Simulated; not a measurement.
# Magnetic state of GdSi2Ru2 from several starts

Does GdSi2Ru2 prefer parallel or opposed moments?

Calculated with an electronic-structure code; LDA with U = 4.8 eV on Gd f; plane-wave spin-polarised DFT, collinear, default PAW files, self-consistent single point.

Experimental background.

“Quantum oscillations in a centrosymmetric skyrmion-hosting magnet GdRu2Si2” (2023, arxiv:2212.12280) quotes from earlier work for GdRu2Si2, ThCr2Si2-type tetragonal, forced ferromagnetic (single crystal, earlier work, 5 K): moment (saturation moment per Gd above 10 T) 7 μB [Rounded literature value from the introduction, equal to the free-ion Gd3+ moment; total …].

**1. Starting point**

The structure is tetragonal, space group I4/mmm (No. 139). Conventional cell: a = 4.176 Å, b = 4.176 Å, c = 9.607 Å, α = 90.00°, β = 90.00°, γ = 90.00°. Nearest to Gd lie 8 Ru at 3.18 Å and 10 Si at 3.22 to 3.52 Å. Nearest to Si lie 4 Ru at 2.37 Å and 1 Si at 2.57 Å and 5 Gd at 3.22 to 3.52 Å. Nearest to Ru lie 4 Si at 2.37 Å and 4 Ru at 2.95 Å and 4 Gd at 3.18 Å. Farther neighbours are not listed.

**2. Order 1, typed as ferro +**

The density is converged from the given moments; the state reached depends on that start.

All moments start parallel, the simplest order.

The input, input.yaml:

```yaml
crystal:
  lattice:
    - [-2.0880941803, 2.0880941803, 4.8035851162]
    - [2.0880941803, -2.0880941803, 4.8035851162]
    - [2.0880941803, 2.0880941803, -4.8035851162]
  atoms:
    - { symbol: Gd, position: [0.0, 0.0, 0.0], spin: 7.0 }
    - { symbol: Si, position: [0.36649989, 0.36649989, 0.0] }
    - { symbol: Si, position: [0.63350011, 0.63350011, 0.0] }
    - { symbol: Ru, position: [0.25, 0.75, 0.5] }
    - { symbol: Ru, position: [0.75, 0.25, 0.5] }
magnetization:
  spin_polarized: true
kpoints:
  mp_grid: { grid: [16, 16, 16] }
hamiltonian:
  xc: lda
  hubbard:
    sites: [{ species: Gd, l: f, u_eff: 4.8 }]
    projectors: ortho-atomic
scf:
  occupations: { method: fermi_dirac, width: 0.15 }
  lower_state_search: "off"
checkpoint:
  write: ground.run
  compress: false
  write_wavefunctions: false
  write_every: 100000
```

Command:

```bash
> dft run input.yaml --threads 4 --pin off --max-ram 8192MiB --backend cpu --events-out ev --progress --plain --runs-dir out
```

Numbers of over 12 decimals in the logs are rounded to 6 here.

Log:

```text
band count auto-derived: 40, from the close of a first SCF at 39 (N_el = 58.0; filled up to band 29; 39 by the electrons, moments and atoms)
Engine: dft, aarch64-unknown-linux-gnu
Pseudopotentials: kind: paw
Pseudopotential: Gd, paw, valence charge 18, recommended cutoff 420 eV (normal), Gd.paw
Pseudopotential: Si, paw, valence charge 4, recommended cutoff 420 eV (normal), Si.paw
Pseudopotential: Ru, paw, valence charge 16, recommended cutoff 420 eV (normal), Ru.paw
Functional definition: SPW92
  exchange = slater_x
  correlation = pw_c
Crystal: 5 atoms, lattice volume = 83.777 Å³
Basis set: ecut = 420 eV, 1637 PW (Γ)
Bands: 39, of which v1, the nominal top of the filled ones, is band 29 counted from 1 (28 counted from 0)
Symmetry: 16 space group operations
Space group: I4/mmm (ITA 139), of the structure as read, at distance tolerance 4.4e-5 Å
Magnetic group: BNS 139.531 (UNI 1191), of the structure as read, at distance tolerance 4.4e-5 Å
k-points: 349 of 4096
Non-local potential: Gd, projectors of the file, l = 0: 3, l = 1: 2, l = 2: 2, l = 3: 3
Non-local potential: Si, projectors of the file, l = 0: 2, l = 1: 2, l = 2: 2
Non-local potential: Ru, projectors of the file, l = 0: 3, l = 1: 2, l = 2: 2, l = 3: 1
PAW form: soft (Blöchl's): semilocal exchange-correlation on the pseudo side does not see the compensation charge
PAW frozen core: Gd, regenerated for the run's functional, and the local potential with it (the file was generated under x = pbe(κ = 0.804, μ = 0.219515), c = pbe(β = 0.066725))
PAW frozen core: Si, regenerated for the run's functional, and the local potential with it (the file was generated under x = pbe(κ = 0.804, μ = 0.219515), c = pbe(β = 0.066725))
PAW frozen core: Ru, regenerated for the run's functional, and the local potential with it (the file was generated under x = pbe(κ = 0.804, μ = 0.219515), c = pbe(β = 0.066725))
PAW one-centre angular grid: Gd, 590 points (default); XC on 64 Gauss nodes
PAW one-centre angular grid: Si, 110 points (default); XC on 64 Gauss nodes
PAW one-centre angular grid: Ru, 590 points (default); XC on 64 Gauss nodes
Initial density: superposition of atomic densities (chi_scale 0.1, normalization cell, long waves kept (reshape's long-wave potential 0.00 eV rms))
Starting moments: Σ|m| = 7 μB on 1 of 5 sites
Initial wavefunctions: pseudopotential atomic-orbital guess
Functional: x = slater, c = lda
SCF iter   1: F=—  HF=-21866.999579 eV  |F-HF|=—  |Δ(HF+E_count)|=         —  Δρ=1.87e-1 (↑1.72e-1 ↓1.87e-1)  dr2=2.95e1  dr2_m=2.04e1  M=7.288 μB ∫|m|=7.542 μB  β_m=1.00  ethr=3.10e-3  ⟨swp⟩=5.7  Hψ=102689  notcnv=0
preconditioner: auto → Kerker (q_TF=auto, 2.566 Å⁻¹)  [metal: Δε(μ)=0.002 eV  Ē_g=8.943 eV  σ=0.150 eV  W_gap=0.00  n_scr=30 (ndim 8)  ℏωp=25.7 eV  f_vac=0.000  D(μ)=3.86/eV (n_scr^D=32)]
spin=Collinear: Kerker preconditioning applied to the charge; magnetization (m = ρ↑ − ρ↓) channel mixes plain (no charge-response kernel on spin).
SCF iter   2: F=—  HF=-21859.787494 eV  |F-HF|=—  |Δ(HF+E_count)|=    7.21e0  Δρ=3.70e-2 (↑2.71e-2 ↓3.70e-2)  dr2=2.79e0  dr2_m=1.69e-1  M=7.193 μB ∫|m|=7.401 μB  β_m=1.00  ethr=3.10e-3  ⟨swp⟩=3.1  Hψ=61823  notcnv=0  defer=3
SCF iter   3: F=—  HF=-21861.965532 eV  |F-HF|=—  |Δ(HF+E_count)|=    2.18e0  Δρ=1.18e-2 (↑1.11e-2 ↓1.18e-2)  dr2=3.43e-1  dr2_m=1.20e-3  M=7.181 μB ∫|m|=7.327 μB  β_m=0.30  ethr=3.10e-3  ⟨swp⟩=2.1  Hψ=50254  notcnv=0
SCF iter   4: F=—  HF=-21863.631213 eV  |F-HF|=—  |Δ(HF+E_count)|=    1.67e0  Δρ=6.14e-3 (↑5.52e-3 ↓6.14e-3)  dr2=1.22e-1  dr2_m=1.10e-3  M=7.177 μB ∫|m|=7.317 μB  β_m=0.30  ethr=5.92e-4  ⟨swp⟩=2.0  Hψ=40408  notcnv=0
Mixer restart at iter 4: flushing history
spin-set hold released at iteration 4 (site moments contracting): the magnetisation degrees of freedom join the quasi-Newton model from the next iteration; the mixer history was flushed
SCF iter   5: F=—  HF=-21864.401369 eV  |F-HF|=—  |Δ(HF+E_count)|=   7.70e-1  Δρ=4.57e-3 (↑4.34e-3 ↓4.57e-3)  dr2=7.57e-2  dr2_m=8.44e-4  M=7.173 μB ∫|m|=7.308 μB  β_m=0.65  ethr=2.11e-4  ⟨swp⟩=2.0  Hψ=41024  notcnv=0
SCF iter   6: F=—  HF=-21865.140065 eV  |F-HF|=—  |Δ(HF+E_count)|=   7.39e-1  Δρ=1.80e-3 (↑1.80e-3 ↓1.01e-3)  dr2=7.01e-3  dr2_m=7.94e-4  M=7.163 μB ∫|m|=7.288 μB  β_m=0.72  ethr=1.31e-4  ⟨swp⟩=2.5  Hψ=51108  notcnv=0
SCF iter   7: F=—  HF=-21865.138702 eV  |F-HF|=—  |Δ(HF+E_count)|=   1.36e-3  Δρ=5.95e-4 (↑4.59e-4 ↓5.95e-4)  dr2=1.21e-3  dr2_m=2.59e-5  M=7.165 μB ∫|m|=7.290 μB  β_m=0.75  ethr=1.21e-5  ⟨swp⟩=2.0  Hψ=47758  notcnv=0
SCF iter   8: F=—  HF=-21865.138333 eV  |F-HF|=—  |Δ(HF+E_count)|=   3.69e-4  Δρ=3.66e-4 (↑3.66e-4 ↓2.51e-4)  dr2=6.74e-4  dr2_m=1.70e-5  M=7.165 μB ∫|m|=7.290 μB  β_m=0.69  ethr=2.09e-6  ⟨swp⟩=2.7  Hψ=48470  notcnv=0
SCF iter   9: F=—  HF=-21865.138181 eV  |F-HF|=—  |Δ(HF+E_count)|=   1.52e-4  Δρ=1.13e-4 (↑1.13e-4 ↓9.93e-5)  dr2=5.87e-5  dr2_m=1.16e-6  M=7.165 μB ∫|m|=7.290 μB  β_m=0.79  ethr=1.16e-6  ⟨swp⟩=2.2  Hψ=40930  notcnv=0
SCF iter  10: F=—  HF=-21865.138162 eV  |F-HF|=—  |Δ(HF+E_count)|=   1.93e-5  Δρ=6.81e-5 (↑6.81e-5 ↓6.73e-5)  dr2=3.17e-5  dr2_m=1.42e-8  M=7.166 μB ∫|m|=7.291 μB  β_m=0.74  ethr=1.01e-7  ⟨swp⟩=2.0  Hψ=45480  notcnv=0
SCF iter  11: F=—  HF=-21865.138157 eV  |F-HF|=—  |Δ(HF+E_count)|=   4.54e-6  Δρ=1.15e-5 (↑9.94e-6 ↓1.15e-5)  dr2=7.79e-7  dr2_m=3.11e-9  M=7.166 μB ∫|m|=7.291 μB  β_m=0.87  ethr=5.47e-8  ⟨swp⟩=2.1  Hψ=30864  notcnv=0
SCF iter  12: F=-21865.138157 eV  HF=-21865.138157 eV  |F-HF|=2.44e-8  |Δ(HF+E_count)|=   4.57e-8  Δρ=3.41e-6 (↑2.52e-6 ↓3.41e-6)  dr2=4.36e-8  dr2_m=7.54e-10  M=7.166 μB ∫|m|=7.291 μB  ethr=1.72e-10  ⟨swp⟩=3.7  Hψ=100444  notcnv=0
SCF 1, on 39 bands, converged in 12 iterations: F = -21865.138157 eV; the run's SCF on all bands comes behind
  greatest PAW one-centre occupation: 1.000 electrons in one spin orbital (limit 2), on the Ru atom at site 4 (counted from 0), in its partial waves of l = 0
The result of the SCF on 39 bands, without forces or a stress, told ahead of the SCF on all bands, whose result is the run's:
SCF converged after 12 iterations
Magnetization: 7.1658 μB (32.5829 up, 25.4171 down)
Absolute magnetization: 7.2908 μB (∫|ρ↑−ρ↓|, with the PAW one-centre terms)
Spin contamination: 0.1291 ħ² per cell (⟨S²⟩ above its minimum at these occupations)
Per-site moments (μB) at R_I (Å): [(7.082089, 1.312810), (-0.00467285, 0.977270), (-0.00467285, 0.977270), (-0.020656, 0.977270), (-0.020656, 0.977270)]
Free energy (F): -21865.138157 eV
Harris-Foulkes:  -21865.138157 eV  (|F-HF|=2.44e-8)
Internal energy: -21864.959356 eV  (E = F + TS)
E sigma→0 (E₀):  -21865.048757 eV
Entropy (-TS):   -0.178801 eV (-35.760 meV/atom)
Fermi energy:    15.382732 eV
--- Per-component energies (eV) ---
  E_band       = -256.428470
  E_kinetic    = 1526.213938
  E_local      = -5752.671139  (includes V_loc(G=0)·N_el)
  E_nonlocal   = 1043.844608
  E_hartree    = 2169.317927
  E_xc         = -725.511483
  E_vxc        = -831.660849  (∫ρ·V_xc dr)
  E_hubbard    = 0.113309  (on-site DFT+U / exact-exchange correction)
  E_vhub       = -16.652367  (the Hubbard potential's part of the band-sum identity)
  E_paw        = -13900.484006  (= ΣΔE_a)
  E_vpaw       = -564.136780  (= ΣTr[D̂ρ^β])
  E_aug_tail   = -0.000434  (compensation charges beyond the density's cutoff)
  E_ewald      = -6228.373141
  E_core_change = 2.591065  (= ΣΔE_core)
  E_smearing   = -0.178801  (= −TS)
  E_closure    = 0.000000  (closes the sum)
  Σ components = -21865.138157   (vs F -21865.138157, Δ=0.00e0)
--- Band table (eV; the first three rows and the last of 698) ---
  k-point 0 ↑: bands = [... 25 lower, 13.4808, 13.6679, 13.6679, 14.6076, 14.8017, 14.8017, 14.8754, 14.9168, ... 6 higher]
  k-point 1 ↑: bands = [... 25 lower, 13.1370, 13.5248, 14.0410, 14.4194, 14.7783, 14.8589, 14.8894, 14.8938, ... 6 higher]
  k-point 2 ↑: bands = [... 25 lower, 12.7906, 13.0518, 14.2732, 14.4076, 14.7609, 14.7626, 14.7703, 14.8816, ... 6 higher]
  k-point 348 ↓: bands = [... 25 lower, 16.7067, 16.8633, 17.9207, 17.9624, 17.9624, 18.0092, 18.0412, 18.0644, ... 6 higher]
Of that result alone: the search or the solves at the SCF's close seem to have found levels that the self-consistency loop had missed (the run counts 1). By its estimate they hold under 1e-12 electrons; where the run keeps them, the occupations were computed again with them
Bands: 40, of which v1, the nominal top of the filled ones, is band 29 counted from 1 (28 counted from 0)
Initial density: handed on by an earlier stage of this run
Starting moments: Σ|m| = 7 μB on 1 of 5 sites; this step starts from the density that it was given
iter 1 solved again at ethr=1.32e-7 eV; its pass at ethr=3.10e-3 eV (dr2=7.67e-5 eV) is discarded
SCF iter   1: F=—  HF=-21865.138157 eV  |F-HF|=—  |Δ(HF+E_count)|=         —  Δρ=3.38e-6 (↑2.50e-6 ↓3.38e-6)  dr2=4.25e-8  dr2_m=7.24e-10  M=7.166 μB ∫|m|=7.291 μB  β_m=0.30  ethr=1.32e-7  ⟨swp⟩=3.1  Hψ=188033  notcnv=0
preconditioner: auto → Kerker (q_TF=auto, 2.566 Å⁻¹)  [metal: Δε(μ)=0.003 eV  Ē_g=9.682 eV  σ=0.150 eV  W_gap=0.00  n_scr=30 (ndim 8)  ℏωp=25.7 eV  f_vac=0.000  D(μ)=2.39/eV (n_scr^D=14)]
spin=Collinear: Kerker preconditioning applied to the charge; magnetization (m = ρ↑ − ρ↓) channel mixes plain (no charge-response kernel on spin).
SCF iter   2: F=-21865.138157 eV  HF=-21865.138157 eV  |F-HF|=1.77e-8  |Δ(HF+E_count)|=   4.76e-9  Δρ=2.73e-6 (↑2.10e-6 ↓2.73e-6)  dr2=3.14e-8  dr2_m=3.60e-10  M=7.166 μB ∫|m|=7.291 μB  ethr=7.33e-11  ⟨swp⟩=6.4  Hψ=93800  notcnv=0
SCF 2 converged in 2 iterations: F = -21865.138157 eV  dr2 = 3.14e-8
SCF converged after 14 iterations (12 of them on 39 bands)
Magnetization: 7.1658 μB (32.5829 up, 25.4171 down)
Absolute magnetization: 7.2908 μB (∫|ρ↑−ρ↓|, with the PAW one-centre terms)
Spin contamination: 0.1291 ħ² per cell (⟨S²⟩ above its minimum at these occupations)
Per-site moments (μB) at R_I (Å): [(7.082089, 1.312810), (-0.00467287, 0.977270), (-0.00467287, 0.977270), (-0.020655, 0.977270), (-0.020655, 0.977270)]
Free energy (F): -21865.138157 eV
Harris-Foulkes:  -21865.138157 eV  (|F-HF|=1.77e-8)
Internal energy: -21864.959356 eV  (E = F + TS)
E sigma→0 (E₀):  -21865.048756 eV
Entropy (-TS):   -0.178802 eV (-35.760 meV/atom)
Fermi energy:    15.382733 eV
--- Per-component energies (eV) ---
  E_band       = -256.428121
  E_kinetic    = 1526.213947
  E_local      = -5752.671006  (includes V_loc(G=0)·N_el)
  E_nonlocal   = 1043.844707
  E_hartree    = 2169.317787
  E_xc         = -725.511461
  E_vxc        = -831.660825  (∫ρ·V_xc dr)
  E_hubbard    = 0.113308  (on-site DFT+U / exact-exchange correction)
  E_vhub       = -16.652367  (the Hubbard potential's part of the band-sum identity)
  E_paw        = -13900.484127  (= ΣΔE_a)
  E_vpaw       = -564.136303  (= ΣTr[D̂ρ^β])
  E_aug_tail   = -0.000434  (compensation charges beyond the density's cutoff)
  E_ewald      = -6228.373141
  E_core_change = 2.591065  (= ΣΔE_core)
  E_smearing   = -0.178802  (= −TS)
  E_closure    = 0.000000  (closes the sum)
  Σ components = -21865.138157   (vs F -21865.138157, Δ=0.00e0)
--- Band table (eV; the first three rows and the last of 698) ---
  k-point 0 ↑: bands = [... 25 lower, 13.4808, 13.6679, 13.6679, 14.6076, 14.8017, 14.8017, 14.8754, 14.9168, ... 7 higher]
  k-point 1 ↑: bands = [... 25 lower, 13.1370, 13.5248, 14.0410, 14.4194, 14.7783, 14.8589, 14.8894, 14.8937, ... 7 higher]
  k-point 2 ↑: bands = [... 25 lower, 12.7906, 13.0518, 14.2732, 14.4076, 14.7609, 14.7626, 14.7703, 14.8816, ... 7 higher]
  k-point 348 ↓: bands = [... 25 lower, 16.7067, 16.8633, 17.9207, 17.9624, 17.9624, 18.0092, 18.0412, 18.0645, ... 7 higher]
Occupation matrices written to <dir>
```

Wall time 65 s (4 threads of Arm Neoverse V2, shared host); peak memory 2 GiB.

Site moment by atom:

```tsv
atom	site moment (μB)
Gd1	7.08
Si2	0.00
Si3	0.00
Ru4	-0.02
Ru5	-0.02
```

The run ends ferromagnetic, with moments up to 7.08 μB.

**3. Run 2 (antiferro q=(0,0,1/2) +−)**

Wavevectors q are in fractions of the reciprocal vectors of the first cell as typed.

Now an order with opposed moments, at the same cutoff and smearing.

The cell is doubled to 10 atoms to hold this order.

input.yaml, the sections that differ from step 2:

```yaml
crystal:
  lattice:
    - [-2.0880941803, 2.0880941803, 4.8035851162]
    - [2.0880941803, -2.0880941803, 4.8035851162]
    - [4.1761883606, 4.1761883606, -9.6071702324]
  atoms:
    - { symbol: Gd, position: [0.0, 0.0, 0.0], spin: 7.0 }
    - { symbol: Gd, position: [0.0, 0.0, 0.5], spin: -7.0 }
    - { symbol: Si, position: [0.36649989, 0.36649989, 0.0] }
    - { symbol: Si, position: [0.36649989, 0.36649989, 0.5] }
    - { symbol: Si, position: [0.63350011, 0.63350011, 0.0] }
    - { symbol: Si, position: [0.63350011, 0.63350011, 0.5] }
    - { symbol: Ru, position: [0.25, 0.75, 0.25] }
    - { symbol: Ru, position: [0.25, 0.75, 0.75] }
    - { symbol: Ru, position: [0.75, 0.25, 0.25] }
    - { symbol: Ru, position: [0.75, 0.25, 0.75] }
kpoints:
  mp_grid: { grid: [16, 16, 8] }
# magnetization, hamiltonian, scf, checkpoint: as in step 2
```

Log:

```text
[...]
Crystal: 10 atoms, lattice volume = 167.554 Å³
Basis set: ecut = 420 eV, 3267 PW (Γ)
Bands: 78, of which v1, the nominal top of the filled ones, is band 58 counted from 1 (57 counted from 0)
Symmetry: 8 space group operations
[...]
k-points: 333 of 2048
[...]
Starting moments: Σ|m| = 14 μB on 2 of 10 sites
Starting magnetic order: antiferromagnet; a translation exchanges its spin sublattices: spin-degenerate at every k-point
[...]
SCF iter   1: F=—  HF=-43734.138427 eV  |F-HF|=—  |Δ(HF+E_count)|=         —  Δρ=1.80e-1 (↑1.80e-1 ↓1.80e-1)  dr2=5.97e1  dr2_m=4.09e1  M=0.000 μB ∫|m|=15.106 μB  β_m=1.00  ethr=3.10e-3  ⟨swp⟩=6.1  Hψ=98506  notcnv=0
[...]
SCF iter  14: F=-43730.269481 eV  HF=-43730.269481 eV  |F-HF|=1.50e-8  |Δ(HF+E_count)|=   6.76e-8  Δρ=1.97e-6 (↑1.97e-6 ↓1.97e-6)  dr2=2.85e-8  dr2_m=1.47e-9  M=0.000 μB ∫|m|=14.437 μB  ethr=8.62e-11  ⟨swp⟩=3.9  Hψ=96107  notcnv=0
SCF 1, on 78 bands, converged in 14 iterations: F = -43730.269481 eV; the run's SCF on all bands comes behind
[...]
SCF converged after 14 iterations
Magnetization: 0.0000 μB (58.0000 up, 58.0000 down)
Absolute magnetization: 14.4394 μB (∫|ρ↑−ρ↓|, with the PAW one-centre terms)
[...]
Per-site moments (μB) at R_I (Å): [(7.068872, 1.312810), (-7.068872, 1.312810), (-0.00136015, 0.977270), (0.00136015, 0.977270), (-0.00136015, 0.977270), (0.00136015, 0.977270), (2.3757098354599865e-16, 0.977270), (-4.953264048830427e-16, 0.977270), (-3.4633979455701364e-16, 0.977270), (8.454094233224303e-17, 0.977270)]
Free energy (F): -43730.269481 eV
[...]
Internal energy: -43729.906738 eV  (E = F + TS)
E sigma→0 (E₀):  -43730.088110 eV
Entropy (-TS):   -0.362743 eV (-36.274 meV/atom)
Fermi energy:    15.377147 eV
[...]
--- Band table (eV; the first three rows and the last of 666) ---
  k-point 0 ↑: bands = [... 54 lower, 14.7719, 14.8273, 14.9139, 14.9172, 15.0142, 15.0790, 15.3378, 16.7138, ... 16 higher]
  k-point 1 ↑: bands = [... 54 lower, 14.7438, 14.8954, 14.9173, 14.9864, 14.9901, 15.0506, 15.3201, 16.7873, ... 16 higher]
  k-point 2 ↑: bands = [... 54 lower, 14.6795, 14.7592, 14.7989, 14.8843, 14.9505, 15.1861, 15.3334, 16.9409, ... 16 higher]
  k-point 332 ↓: bands = [... 54 lower, 14.1528, 14.6277, 14.6516, 16.4911, 16.6987, 17.1130, 17.1280, 17.2575, ... 16 higher]
Bands: 79, of which v1, the nominal top of the filled ones, is band 58 counted from 1 (57 counted from 0)
[...]
SCF iter   1: F=—  HF=-43730.269434 eV  |F-HF|=—  |Δ(HF+E_count)|=         —  Δρ=1.99e-6 (↑1.99e-6 ↓1.99e-6)  dr2=2.86e-8  dr2_m=1.50e-9  M=0.000 μB ∫|m|=14.437 μB  β_m=0.30  ethr=1.62e-7  ⟨swp⟩=3.0  Hψ=170859  notcnv=0
eigensolver tolerance schedule: the retry pair's looser diagonalisation over-reported the residual by 6570.95 of it (diagonalisation noise at 0.52 of the residual, at the tolerance the schedule requests for it); recorded, not acted on — ethr = c·dr2/N_el stays at c = 1.0e-1
[...]
SCF iter   2: F=—  HF=-43730.269481 eV  |F-HF|=—  |Δ(HF+E_count)|=   4.71e-5  Δρ=1.60e-6 (↑1.60e-6 ↓1.60e-6)  dr2=1.95e-8  dr2_m=6.52e-10  M=0.000 μB ∫|m|=14.437 μB  β_m=0.63  ethr=2.47e-11  ⟨swp⟩=7.9  Hψ=109915  notcnv=0
SCF iter   3: F=-43730.269481 eV  HF=-43730.269481 eV  |F-HF|=3.68e-9  |Δ(HF+E_count)|=   2.57e-9  Δρ=5.26e-7 (↑5.26e-7 ↓5.26e-7)  dr2=3.94e-9  dr2_m=5.63e-11  M=0.000 μB ∫|m|=14.437 μB  ethr=1.69e-11  ⟨swp⟩=1.0  Hψ=71954  notcnv=0
SCF 2 converged in 3 iterations: F = -43730.269481 eV  dr2 = 3.94e-9
SCF converged after 17 iterations (14 of them on 78 bands)
Magnetization: 0.0000 μB (58.0000 up, 58.0000 down)
Absolute magnetization: 14.4394 μB (∫|ρ↑−ρ↓|, with the PAW one-centre terms)
[...]
Per-site moments (μB) at R_I (Å): [(7.068875, 1.312810), (-7.068875, 1.312810), (-0.00136019, 0.977270), (0.00136019, 0.977270), (-0.00136019, 0.977270), (0.00136019, 0.977270), (-1.0548880165422582e-16, 0.977270), (-9.97433904078897e-17, 0.977270), (9.782695851239215e-17, 0.977270), (-2.6444213103324097e-16, 0.977270)]
Free energy (F): -43730.269481 eV
[...]
Internal energy: -43729.906735 eV  (E = F + TS)
E sigma→0 (E₀):  -43730.088108 eV
Entropy (-TS):   -0.362746 eV (-36.275 meV/atom)
Fermi energy:    15.377136 eV
[...]
--- Band table (eV; the first three rows and the last of 666) ---
  k-point 0 ↑: bands = [... 54 lower, 14.7719, 14.8273, 14.9139, 14.9172, 15.0142, 15.0790, 15.3378, 16.7137, ... 17 higher]
  k-point 1 ↑: bands = [... 54 lower, 14.7438, 14.8954, 14.9173, 14.9864, 14.9901, 15.0506, 15.3201, 16.7873, ... 17 higher]
  k-point 2 ↑: bands = [... 54 lower, 14.6795, 14.7592, 14.7989, 14.8843, 14.9505, 15.1861, 15.3333, 16.9409, ... 17 higher]
  k-point 332 ↓: bands = [... 54 lower, 14.1528, 14.6277, 14.6516, 16.4911, 16.6987, 17.1130, 17.1280, 17.2575, ... 17 higher]
Occupation matrices written to <dir>
```

The job ended after 2.9 min (4 threads; peak memory 5.8 GiB).

Site moment by atom:

```tsv
atom	site moment (μB)
Gd1	7.07
Gd2	-7.07
Si3	0.00
Si4	0.00
Si5	0.00
Si6	0.00
Ru7	0.00
Ru8	0.00
Ru9	0.00
Ru10	0.00
```

The run ends antiferromagnetic, with moments up to 7.07 μB, 0.683 meV an atom above the first run in free energy.

(Part 1 of 2 ends here.)

[Logs and program files are shortened in this print: banners, set-up blocks, solver, clock and traceback lines can be left out without a mark of their own.]

[Logs are printed without paths, hosts, clocks, repeated set-up lines and the standing remarks that a program may print on its own settings, such as how far it seeks lower states.]

[Hosts, paths, dates, database ids (printed as entryN), source tags and the programs' standing remarks are cut or masked in the printed files.]

[Where a cell is said to come from a database of computed structures, the database is the Materials Project.]
